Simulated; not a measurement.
# The gap of RbCl (Fm-3m): a ladder of methods and an error budget, part 2 of 3

Aim: a best estimate of the quasiparticle gap of RbCl (Fm-3m), with each correction and its cost laid out.

Density functionals, hybrids, G0W0, plane waves, PAW. Known limits of the many-body steps: not at the basis limit; no spin-orbit coupling.

So far. Step 6 (PBE0): The gap stands +2.04 eV against PBE. Step 7 (DDH-PBE0): The gap stands +3.51 eV against PBE; the share of exchange is 0.428, one over an ε∞ of 2.3.

In doubt: masses and optical values from hybrid runs of this build are listed as unsure (step 12), which bears on the screening that GW takes from such a start.

## (8) Dielectric tensor

The response to a uniform field gives ε∞, a yardstick for the screening that GW builds on its mesh.

This step: dielectric response by perturbation theory, PBE, plane waves, PAW; PAW set soft_1.

input.yaml

```yaml
crystal:
  lattice:
    - [0.0, 3.2895, 3.2895]
    - [3.2895, 0.0, 3.2895]
    - [3.2895, 3.2895, 0.0]
  atoms:
    - { symbol: Rb, position: [0.0, 0.0, 0.0] }
    - { symbol: Cl, position: [0.5, 0.5, 0.5] }
kpoints:
  mp_grid: { grid: [6, 6, 6] }
hamiltonian:
  xc: pbe
  pseudopotentials: { kind: paw, paw: { folder: soft_1 } }
scf:
  occupations: { method: fixed }
dielectric: {}
```

The run is started by

```console
$ dft run input.yaml --threads 24 --pin off --max-ram 82944MiB --backend cuda --events-out ev --progress --plain --runs-dir out --devices 1 --max-vram 78GiB
```

Numbers of over 12 decimals in the logs are rounded to 6 here.

What it wrote:

```text
GPUs: using 1 of 1 available (devices: 1).
[...]
GPU FFT provider: cuFFT
GPU libraries: cuBLAS 13.8.1, cuFFT 12.4.0, cuSOLVER 12.3.2
[...]
Crystal: 2 atoms, lattice volume = 71.190 Å³
Basis set: ecut = 420 eV, 1411 PW (Γ), exchange–correlation on 64×64×64 points (8 copies of the dense FFT grid, shifted against one another)
Bands: 12, of which v1, the nominal top of the filled ones, is band 8 counted from 1 (7 counted from 0)
Symmetry: 48 space group operations
k-points: 30 of 216 (irreducible under 8 space group operations, time reversal used)
[...]
GPU buffer pool allocated for 32768 grid points (all kernels)
[...]
SCF iter   1: F=—  HF=-4351.441479 eV  |F-HF|=—  |Δ(HF+E_count)|=         —  Δρ=3.74e-2  dr2=1.79e0  ethr=3.10e-3  ⟨swp⟩=5.0  Hψ=2000  notcnv=0  defer=56
[...]
SCF iter   9: F=-4350.772977 eV  HF=-4350.772977 eV  |F-HF|=0.00e0  |Δ(HF+E_count)|=   1.14e-9  Δρ=4.34e-8  dr2=1.37e-12  ethr=1.00e-12  ⟨swp⟩=2.2  Hψ=725  notcnv=0
SCF 1 converged in 9 iterations: F = -4350.772977 eV  dr2 = 1.37e-12
[...]
the response reads at least the filled bands of the reference SCF and the lowest empty band at each k-point, and that SCF's band table does not vouch for those bands. The notice of the band table in this run's record says why
[...]
DFPT response loops at Γ: preconditioner auto → none (the input reference at scf.mixing.eps_inf says where Resta's filter doesn't serve); β = 0.50; Broyden in place of MSR1
SCF converged after 9 iterations
Free energy (F): -4350.772977 eV
[...]
Internal energy: -4350.772977 eV  (E = F + TS)
E sigma→0 (E₀):  -4350.772977 eV
Fermi energy:    1.023304 eV
[...]
--- Band table (eV; the first three rows and the last of 30) ---
  k-point 0: bands = [... 4 lower, -6.9427, 1.0233, 1.0233, 1.0233, 6.0279, 9.0090, 9.0090, 9.0090]
  k-point 1: bands = [... 4 lower, -6.9359, 0.7678, 0.9342, 0.9342, 6.6488, 8.8390, 9.3524, 9.3524]
  k-point 2: bands = [... 4 lower, -6.9227, 0.3451, 0.7658, 0.7658, 7.9854, 8.8358, 10.3027, 10.3027]
  k-point 29: bands = [... 4 lower, -6.9593, 0.6651, 0.7402, 0.8464, 7.9253, 9.5805, 9.8324, 10.8614]
--- Dielectric response (ions clamped): 1 representative field direction + reference, on 30 of 216 k-points (Σ response iterations 7) ---
  k mesh reduced under 8 symmetry operations, with k and −k counted as one. Each operation leaves every solved perturbation unchanged. A smaller set is not considered because the run solves the response to a homogeneous field
  ε∞ (high-frequency dielectric tensor):
        2.337582    -0.000000     0.000000
        0.000000     2.337582    -0.000000
       -0.000000     0.000000     2.337582
  Born effective charges Z* (e; rows j = field, columns β = displacement):
    site 0:
         1.16495   -0.00000   -0.00000
         0.00000    1.16495    0.00000
         0.00000   -0.00000    1.16495
    site 1:
        -1.16495    0.00000    0.00000
         0.00000   -1.16495   -0.00000
         0.00000    0.00000   -1.16495
  Z* charge neutrality: 3.673e-5 e pre-enforcement
  k-mesh period / interband length: 27.9 Å / 1.18 Å = 23.67 at k = (0.0000, 0.0000, 0.0000), direct gap 5.005 eV — 14 or more, which is no proof of convergence
```

Wall time 1.9 s (1 × NVIDIA GB200 (shared by 2 runs) with 24 threads of Arm Neoverse V2, shared host); peak memory 1.1 GiB; 5.7 s of CPU time.

One over ε∞ averages 0.43, above the quarter of exact exchange in PBE0, which should therefore fall short.

High-frequency dielectric tensor:

```
2.34 0.00 0.00
0.00 2.34 0.00
0.00 0.00 2.34
```

## (9) G0W0, 4×4×4 mesh, 75 empty bands, screening to 60 eV, PAW set soft_1 files

Now the one-shot GW correction: screening in the RPA, then the self-energy of the levels asked for. This step takes PAW set soft_1 files.

This step: G0W0 on PBE, plane waves, PAW; PAW set soft_1.

input.yaml, the sections that differ from step 8:

```yaml
kpoints:
  mp_grid: { grid: [4, 4, 4] }
gw:
  n_empty_bands: 75
  ecut_chi: 60
  qp_bands: [v2, c2]
  qp_kpoints: band_edges
  screening: { model: contour_deformation }
# crystal, hamiltonian, scf: as in step 8
# dielectric: removed
```

What it wrote:

```text
GPUs: using 1 of 1 available (devices: 1).
[...]
GPU FFT provider: cuFFT
GPU libraries: cuBLAS 13.8.1, cuFFT 12.4.0, cuSOLVER 12.3.2
[...]
Crystal: 2 atoms, lattice volume = 71.190 Å³
Basis set: ecut = 420 eV, 1411 PW (Γ)
Bands: 12, of which v1, the nominal top of the filled ones, is band 8 counted from 1 (7 counted from 0)
Symmetry: 48 space group operations
[...]
k-points: 8 of 64
[...]
1    10      8.7873    -3.8298    -2.9667    -7.9049  0.8637     9.9066     9.8958  root
[...]
7     7      0.7869   -20.3676     2.7712   -15.8568  0.8065    -0.9914    -0.9527  root
     7     8      0.7869   -20.3676     2.7712   -15.8568  0.8065    -0.9914    -0.9527  root
     7     9      8.6919    -3.9392    -2.9419    -7.9284  0.8623     9.7491     9.7393  root
     7    10      8.6919    -3.9392    -2.9419    -7.9284  0.8623     9.7491     9.7393  root
[key lines of the parts left out:]
SCF converged after 7 iterations
Free energy (F): -4350.772880 eV
Fermi energy:    1.023641 eV
```

Run time: 2.5 s. Hardware: 1 × NVIDIA GB200 (shared by 2 runs) with 24 threads; peak memory 1.2 GiB.

Numbers from this step:

```
bands summed                                 : 83
RPA ε∞ on this mesh (eigenvalues)            : 2.191, 2.191, 2.191
plane waves in the screening matrix          : 65
G0W0 gap on the mesh                         : 7.388 eV
k of the valence top                         : 0, 0, 0
k of the conduction bottom                   : 0, 0, 0
starting gap on the mesh                     : 5.004 eV
least direct G0W0 gap on the computed points : 7.388 eV
```

The gap on the mesh goes from 5.00 eV to 7.39 eV, a correction of +2.38 eV. Between the two edge states, bare exchange in place of the xc potential would open the gap by 8.05 eV, and correlation takes back 5.67 eV.

## (10) G0W0, 4×4×4 mesh, 212 empty bands, screening to 120 eV, PAW set soft_1 files

Bands and screening cutoff are moved together, since each hides the error of the other.

input.yaml, as its differences from that of step 9:

```diff
@@ -16,4 +16,4 @@
 gw:
-  n_empty_bands: 75
-  ecut_chi: 60
+  n_empty_bands: 212
+  ecut_chi: 120
   qp_bands: [v2, c2]
```

What it wrote:

```text
GPUs: using 1 of 1 available (devices: 1).
[...]
GPU FFT provider: cuFFT
GPU libraries: cuBLAS 13.8.1, cuFFT 12.4.0, cuSOLVER 12.3.2
[...]
Crystal: 2 atoms, lattice volume = 71.190 Å³
Basis set: ecut = 420 eV, 1411 PW (Γ)
Bands: 12, of which v1, the nominal top of the filled ones, is band 8 counted from 1 (7 counted from 0)
Symmetry: 48 space group operations
[...]
k-points: 8 of 64
[...]
1    10      8.7873    -3.8298    -3.1041    -7.9049  0.8623     9.7665     9.7583  root
[...]
7     7      0.7869   -20.3676     2.4892   -15.8568  0.8000    -1.2891    -1.2347  root
     7     8      0.7869   -20.3676     2.4892   -15.8568  0.8000    -1.2891    -1.2347  root
     7     9      8.6919    -3.9392    -3.0803    -7.9284  0.8608     9.6081     9.6009  root
     7    10      8.6919    -3.9392    -3.0803    -7.9284  0.8608     9.6081     9.6009  root
[key lines of the parts left out:]
SCF converged after 7 iterations
Free energy (F): -4350.772880 eV
Fermi energy:    1.023641 eV
```

Run time: 2.8 s. Hardware: 1 × NVIDIA GB200 (shared by 2 runs) with 24 threads; peak memory 1.2 GiB; 6.2 s of CPU time.

This step gave:

| Quantity | Value |
| --- | --- |
| bands summed | 220 |
| RPA ε∞ on this mesh (eigenvalues) | 2.187, 2.187, 2.187 |
| plane waves in the screening matrix | 181 |
| G0W0 gap on the mesh | 7.613 eV |
| k of the valence top | 0, 0, 0 |
| k of the conduction bottom | 0, 0, 0 |
| starting gap on the mesh | 5.004 eV |
| least direct G0W0 gap on the computed points | 7.613 eV |

Against the run with 4×4×4 mesh, 75 empty bands, screening to 60 eV, PAW set soft_1 files, the gap moves by +0.22 eV.

## (11) G0W0, 4×4×4 mesh, 457 empty bands, screening to 200 eV, PAW set soft_1 files

input.yaml, as its differences from that of step 10:

```diff
@@ -16,4 +16,4 @@
 gw:
-  n_empty_bands: 212
-  ecut_chi: 120
+  n_empty_bands: 457
+  ecut_chi: 200.0
   qp_bands: [v2, c2]
```

What it wrote:

```text
GPUs: using 1 of 1 available (devices: 1).
[...]
GPU FFT provider: cuFFT
GPU libraries: cuBLAS 13.8.1, cuFFT 12.4.0, cuSOLVER 12.3.2
[...]
Crystal: 2 atoms, lattice volume = 71.190 Å³
Basis set: ecut = 420 eV, 1411 PW (Γ)
Bands: 12, of which v1, the nominal top of the filled ones, is band 8 counted from 1 (7 counted from 0)
Symmetry: 48 space group operations
[...]
k-points: 8 of 64
[...]
GPU buffer pool allocated for 32768 grid points (all kernels)
[...]
SCF iter   1: F=—  HF=-4351.441130 eV  |F-HF|=—  |Δ(HF+E_count)|=         —  Δρ=3.73e-2  dr2=1.78e0  ethr=3.10e-3  ⟨swp⟩=5.9  Hψ=553  notcnv=0  defer=12
[...]
SCF iter   7: F=-4350.772880 eV  HF=-4350.772880 eV  |F-HF|=7.57e-9  |Δ(HF+E_count)|=   1.98e-7  Δρ=4.88e-6  dr2=1.38e-8  ethr=6.25e-10  ⟨swp⟩=7.1  Hψ=547  notcnv=0
SCF 1 converged in 7 iterations: F = -4350.772880 eV  dr2 = 1.38e-8
[...]
G₀W₀ screening: q 1/8
[... further progress lines ...]
[...]
SCF converged after 7 iterations
Free energy (F): -4350.772880 eV
[...]
Internal energy: -4350.772880 eV  (E = F + TS)
E sigma→0 (E₀):  -4350.772880 eV
Fermi energy:    1.023641 eV
[...]
--- Band table (eV; the first three rows and the last of 8) ---
  k-point 0: bands = [... 4 lower, -6.9427, 1.0236, 1.0236, 1.0236, 6.0280, 9.0091, 9.0091, 9.0091]
  k-point 1: bands = [... 4 lower, -6.9292, 0.5451, 0.8488, 0.8488, 7.2911, 8.7873, 9.7651, 9.7651]
  k-point 2: bands = [... 4 lower, -6.9163, 0.1630, 0.6863, 0.6863, 8.7706, 9.0057, 11.1820, 11.1820]
  k-point 7: bands = [... 4 lower, -6.9307, 0.5831, 0.7869, 0.7869, 8.6919, 8.6919, 10.3594, 10.3913]
[...]
0     7      1.0236   -20.6775     2.2900   -16.2253  0.7965    -1.2007    -1.1386  root
     0     8      1.0236   -20.6775     2.2900   -16.2253  0.7965    -1.2007    -1.1386  root
     0     9      6.0280    -4.1043    -3.0290    -7.7048  0.8701     6.6017     6.5994  root
     0    10      9.0091    -3.9073    -3.2301    -8.2405  0.8639    10.1223    10.1121  root
     1     7      0.8488   -20.3350     2.3199   -15.8380  0.7959    -1.3936    -1.3283  root
     1     8      0.8488   -20.3350     2.3199   -15.8380  0.7959    -1.3936    -1.3283  root
     1     9      7.2911    -4.9352    -3.1111    -8.6880  0.8618     7.9360     7.9328  root
     1    10      8.7873    -3.8298    -3.1649    -7.9049  0.8619     9.7046     9.6975  root
     2     7      0.6863   -20.0541     2.3550   -15.5066  0.7951    -1.5750    -1.5063  root
     2     8      0.6863   -20.0541     2.3550   -15.5066  0.7951    -1.5750    -1.5063  root
     2     9      8.7706    -3.8272    -3.0938    -7.5472  0.8625     9.4001     9.3968  root
     2    10      9.0057    -5.4126    -3.3097    -9.6039  0.8485     9.8949     9.8874  root
     3     7      0.9556   -20.5878     2.2953   -16.1179  0.7969    -1.2824    -1.2190  root
     3     8      0.9556   -20.5878     2.2953   -16.1179  0.7969    -1.2824    -1.2190  root
     3     9      7.3903    -4.6532    -3.1533    -8.5028  0.8631     8.0903     8.0866  root
     3    10      7.9072    -3.3044    -3.0406    -7.2121  0.8684     8.7801     8.7743  root
     4     7      0.7393   -20.2256     2.3290   -15.6974  0.7967    -1.5276    -1.4600  root
     4     8      0.8042   -20.3317     2.3271   -15.8162  0.7962    -1.4506    -1.3841  root
     4     9      8.1111    -3.6278    -3.0596    -7.5088  0.8652     8.9379     8.9325  root
     4    10      8.9719    -4.8593    -3.2889    -8.9434  0.8544     9.7729     9.7671  root
     5     7      0.7033   -20.1101     2.3543   -15.5642  0.7951    -1.5567    -1.4883  root
     5     8      0.8488   -20.3947     2.2975   -15.9056  0.7978    -1.4080    -1.3427  root
     5     9      8.3976    -4.8732    -3.2128    -8.8354  0.8572     9.1518     9.1470  root
     5    10      8.7858    -3.9279    -3.1528    -7.9250  0.8601     9.6364     9.6302  root
     6     7      0.9230   -20.6153     2.3017   -16.1289  0.7972    -1.3261    -1.2617  root
     6     8      0.9230   -20.6153     2.3017   -16.1289  0.7972    -1.3261    -1.2617  root
     6     9      7.2287    -3.1586    -2.9440    -6.8875  0.8709     8.0182     8.0137  root
     6    10      9.0915    -4.5569    -3.3925    -8.9321  0.8616    10.0822    10.0743  root
     7     7      0.7869   -20.3676     2.3045   -15.8568  0.7983    -1.4862    -1.4194  root
     7     8      0.7869   -20.3676     2.3045   -15.8568  0.7983    -1.4862    -1.4194  root
     7     9      8.6919    -3.9392    -3.1454    -7.9284  0.8604     9.5420     9.5358  root
     7    10      8.6919    -3.9392    -3.1454    -7.9284  0.8604     9.5420     9.5358  root
```

Elapsed: 4.7 s, on 1 × NVIDIA GB200 (shared by 2 runs) with 24 threads; peak memory 1.5 GiB.

This step gave:

- bands summed: 465
- RPA ε∞ on this mesh (eigenvalues): 2.186, 2.186, 2.186
- plane waves in the screening matrix: 459
- q-points in the mesh: 64
- G0W0 gap on the mesh: 7.738 eV
- k of the valence top: 0, 0, 0
- k of the conduction bottom: 0, 0, 0
- starting gap on the mesh: 5.004 eV
- Z at the valence top: 0.7965
- Z at the conduction bottom: 0.8701
- least direct G0W0 gap on the computed points: 7.738 eV

Against the run with 4×4×4 mesh, 212 empty bands, screening to 120 eV, PAW set soft_1 files, the gap moves by +0.12 eV.

Limits: finite bands, cutoff and mesh; no spin-orbit coupling. v1 is the top filled band, c1 the lowest empty one. The levels before and after the correction (eV, zero at the valence-band top of each column):

```tsv
	conduction bottom	valence top
Kohn-Sham	5.00	0.00
G0W0	7.74	0.00
```

```tsv
	level	occupation	energy (eV)
Kohn-Sham	Γ v2-v1	2	0.000
Kohn-Sham	Γ c1	0	5.004
Kohn-Sham	Γ c2	0	7.985
G0W0	Γ v2-v1	2	0.000
G0W0	Γ c1	0	7.738
G0W0	Γ c2	0	11.251
```

The parts of the quasiparticle energy at the two band edges (eV; QP = start + Σx + Σc − Vxc):

```tsv
run	edge	start	Σx	Σc	Vxc	Z	QP
83 bands	valence top	1.02	-20.68	2.78	-16.23	0.81	-0.65
83 bands	conduction bottom	6.03	-4.10	-2.89	-7.70	0.87	6.74
220 bands	valence top	1.02	-20.68	2.48	-16.23	0.80	-0.95
220 bands	conduction bottom	6.03	-4.10	-2.96	-7.70	0.87	6.67
465 bands	valence top	1.02	-20.68	2.29	-16.23	0.80	-1.14
465 bands	conduction bottom	6.03	-4.10	-3.03	-7.70	0.87	6.60
```

## (12) G0W0@HSE06, 4×4×4 mesh, 212 empty bands, screening to 120 eV, PAW set soft_1 files

One-shot GW remembers its start. Another functional's orbitals and levels show by how much. Bands and cutoff differ from the step before, so it is read against an earlier run that matches them.

This step: G0W0 on HSE06, plane waves, PAW; PAW set soft_1.

input.yaml, as its differences from that of step 11:

```diff
@@ -11,3 +11,3 @@
 hamiltonian:
-  xc: pbe
+  xc: hse06
   pseudopotentials: { kind: paw, paw: { folder: soft_1 } }
@@ -16,4 +16,4 @@
 gw:
-  n_empty_bands: 457
-  ecut_chi: 200.0
+  n_empty_bands: 212
+  ecut_chi: 120
   qp_bands: [v2, c2]
```

What it wrote:

```text
GPUs: using 1 of 1 available (devices: 1).
[...]
Crystal: 2 atoms, lattice volume = 71.190 Å³
Basis set: ecut = 420 eV, 1411 PW (Γ)
Bands: 12, of which v1, the nominal top of the filled ones, is band 8 counted from 1 (7 counted from 0)
Symmetry: 48 space group operations
[...]
k-points: 8 of 64
[...]
1     9      7.6240    -4.6213    -2.8317    -8.0623  0.8829     8.2355     8.2334  root
     1    10      9.1676    -3.5878    -2.8610    -7.2338  0.8832     9.9564     9.9527  root
[...]
7     7     -0.2048   -20.4248     2.0833   -16.9275  0.8291    -1.6363    -1.6189  root
     7     8     -0.2048   -20.4248     2.0833   -16.9275  0.8291    -1.6363    -1.6189  root
     7     9      9.0542    -3.6898    -2.8417    -7.2705  0.8820     9.7966     9.7932  root
     7    10      9.0542    -3.6898    -2.8417    -7.2705  0.8820     9.7966     9.7932  root
[key lines of the parts left out:]
Free energy (F): -4354.037182 eV
Fermi energy:    0.040625 eV
```

Run time: 6.6 s. Hardware: 1 × NVIDIA GB200 (shared by 2 runs) with 24 threads; peak memory 1.3 GiB.

This step gave:

```yaml
bands_summed: 220
rpa_eps_infinity_on_this_mesh_eigenvalues: 2.004, 2.004, 2.004
plane_waves_in_the_screening_matrix: 181
g0w0_gap_on_the_mesh: 8.212 eV
k_of_the_valence_top: 0, 0, 0
k_of_the_conduction_bottom: 0, 0, 0
starting_gap_on_the_mesh: 6.299 eV
least_direct_g0w0_gap_on_the_computed_points: 8.212 eV
```

Against the run with 4×4×4 mesh, 212 empty bands, screening to 120 eV, PAW set soft_1 files on PBE, the gap moves by +0.60 eV, while the start moved by +1.29 eV.

## (13) G0W0@PBE, 4×4×4 mesh, 212 empty bands, screening to 120 eV, plasmon pole, PAW set soft_1 files

A plasmon pole stands in for the full frequency dependence of the screening; this run shows what that costs in accuracy.

This step: G0W0 on PBE, plane waves, PAW; PAW set soft_1.

input.yaml, as its differences from that of step 12:

```diff
@@ -11,3 +11,3 @@
 hamiltonian:
-  xc: hse06
+  xc: pbe
   pseudopotentials: { kind: paw, paw: { folder: soft_1 } }
@@ -20,2 +20,2 @@
   qp_kpoints: band_edges
-  screening: { model: contour_deformation }
+  screening: { model: godby_needs }
```

What it wrote:

```text
GPUs: using 1 of 1 available (devices: 1).
[...]
GPU FFT provider: cuFFT
GPU libraries: cuBLAS 13.8.1, cuFFT 12.4.0, cuSOLVER 12.3.2
[...]
Crystal: 2 atoms, lattice volume = 71.190 Å³
Basis set: ecut = 420 eV, 1411 PW (Γ)
Bands: 12, of which v1, the nominal top of the filled ones, is band 8 counted from 1 (7 counted from 0)
Symmetry: 48 space group operations
[...]
k-points: 8 of 64
[...]
1    10      8.7873    -3.8298    -3.0708    -7.9049  0.8697     9.7972     9.7916  root
[...]
7     7      0.7869   -20.3676     2.5001   -15.8568  0.8103    -1.2577    -1.2238  root
     7     8      0.7869   -20.3676     2.5001   -15.8568  0.8103    -1.2577    -1.2238  root
     7     9      8.6919    -3.9392    -3.0477    -7.9284  0.8687     9.6385     9.6334  root
     7    10      8.6919    -3.9392    -3.0477    -7.9284  0.8687     9.6385     9.6334  root
[key lines of the parts left out:]
SCF converged after 7 iterations
Free energy (F): -4350.772880 eV
Fermi energy:    1.023641 eV
```

The job ended after 3.4 s (1 × NVIDIA GB200 (shared by 2 runs) with 24 threads; peak memory 1.3 GiB; 9.5 s of CPU time).

Numbers from this step:

```
bands summed                                 : 220
plasmon-pole fit frequency                   : 17.60 eV
RPA ε∞ on this mesh (eigenvalues)            : 2.187, 2.187, 2.187
plane waves in the screening matrix          : 181
G0W0 gap on the mesh                         : 7.613 eV
k of the valence top                         : 0, 0, 0
k of the conduction bottom                   : 0, 0, 0
starting gap on the mesh                     : 5.004 eV
least direct G0W0 gap on the computed points : 7.613 eV
```

Against the run with 4×4×4 mesh, 212 empty bands, screening to 120 eV, PAW set soft_1 files, the gap moves by −0.001 eV.

(Part 2 of 3 ends here.)

[Paths, hosts, dates, memory and timing lines, banners, echoed tables and standing remarks are left out of the program output.]

[Logs are printed without paths, hosts, clocks, repeated set-up lines and the standing remarks that a program may print on its own settings, such as how far it seeks lower states.]

[Runs of the session that timed out or met a known fault of the program may be left out.]

[Cells called generated may have been cut or substituted from an entry of the Crystallography Open Database or the Materials Project.]

[Hosts, paths, dates, database ids (printed as entryN), source tags and the programs' standing remarks are cut or masked in the printed files.]
